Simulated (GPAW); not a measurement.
GaN (P6_3mc), treated twice.

The database entry behind the starting cell differs from later determinations by our own check (about 0.3 % short, ideal inner coordinate), so it need not match the best structure at ambient conditions.

Symmetry: P6_3mc, No. 186, hexagonal system. The conventional cell has a = 3.180 Å, b = 3.180 Å, c = 5.166 Å, α = 90.00°, β = 90.00°, γ = 120.00°. Nearest to Ga lie 4 N at 1.94 to 1.95 Å. Nearest to N lie 4 Ga at 1.94 to 1.95 Å. Farther neighbours and most contacts between anions are not listed.

```xyz
4
Lattice="3.1800 0.0000 0.0000 -1.5900 2.7540 0.0000 0.0000 0.0000 5.1660" Properties=species:S:1:pos:R:3 pbc="T T T"
Ga    0.0000    1.8360    0.0000
Ga    1.5900    0.9180    2.5830
N     0.0000    1.8360    1.9373
N     1.5900    0.9180    4.5203
```

The cell and positions come from the Crystallography Open Database and are kept as given unless a step says otherwise.

The first (GPAW, G0W0 on PBE, PAW, 3×3×4 mesh, 73 bands, screening to 80 eV, Godby-Needs plasmon pole) moved the gap on the mesh from 2.05 eV to 3.37 eV.

**Question.** What gap does the second give (GPAW, G0W0 on PBE, PAW, 3×3×4 mesh, 73 bands, screening to 80 eV, full frequency, Hilbert transform)?

3.39 eV, that is +0.02 eV from the first. These two treatments agree here; that need not hold for other pole counts or grids.

These stock PAW sets were not made for GW; the filled d or f shell of Ga lies in the frozen core, which bears on start and correction.

In the G0W0 run levels were corrected at 1 k point alone, so a gap called «on the mesh» is the least over those, and an edge elsewhere would be missed.

Measured cost of this study's runs, whether or not they are used above (GPAW, PBE, GaN, 4 atoms, k-mesh 3×3×4, cutoff 600 eV), all on 4 MPI ranks of Arm Neoverse V1, shared host:

| run | bands | screening cutoff | frequencies | wall time |
| --- | --- | --- | --- | --- |
| states at fixed density | 83 | – | – | 13 s |
| G0W0 | 73 | 80 eV | plasmon pole | 12 s |
| G0W0 | 73 | 80 eV | full frequency | 21 s |

Each time is that of one step. Some steps read the files of earlier runs, which need not all be listed here.

[Paths, hosts, dates, memory and timing lines, banners, echoed tables and standing remarks are left out of the program output.]

[Logs are printed without paths, hosts, clocks, repeated set-up lines and the standing remarks that a program may print on its own settings, such as how far it seeks lower states.]

[Runs of the session that timed out or met a known fault of the program may be left out.]

[Hosts, paths, dates, database ids (printed as entryN), source tags and the programs' standing remarks are cut or masked in the printed files.]
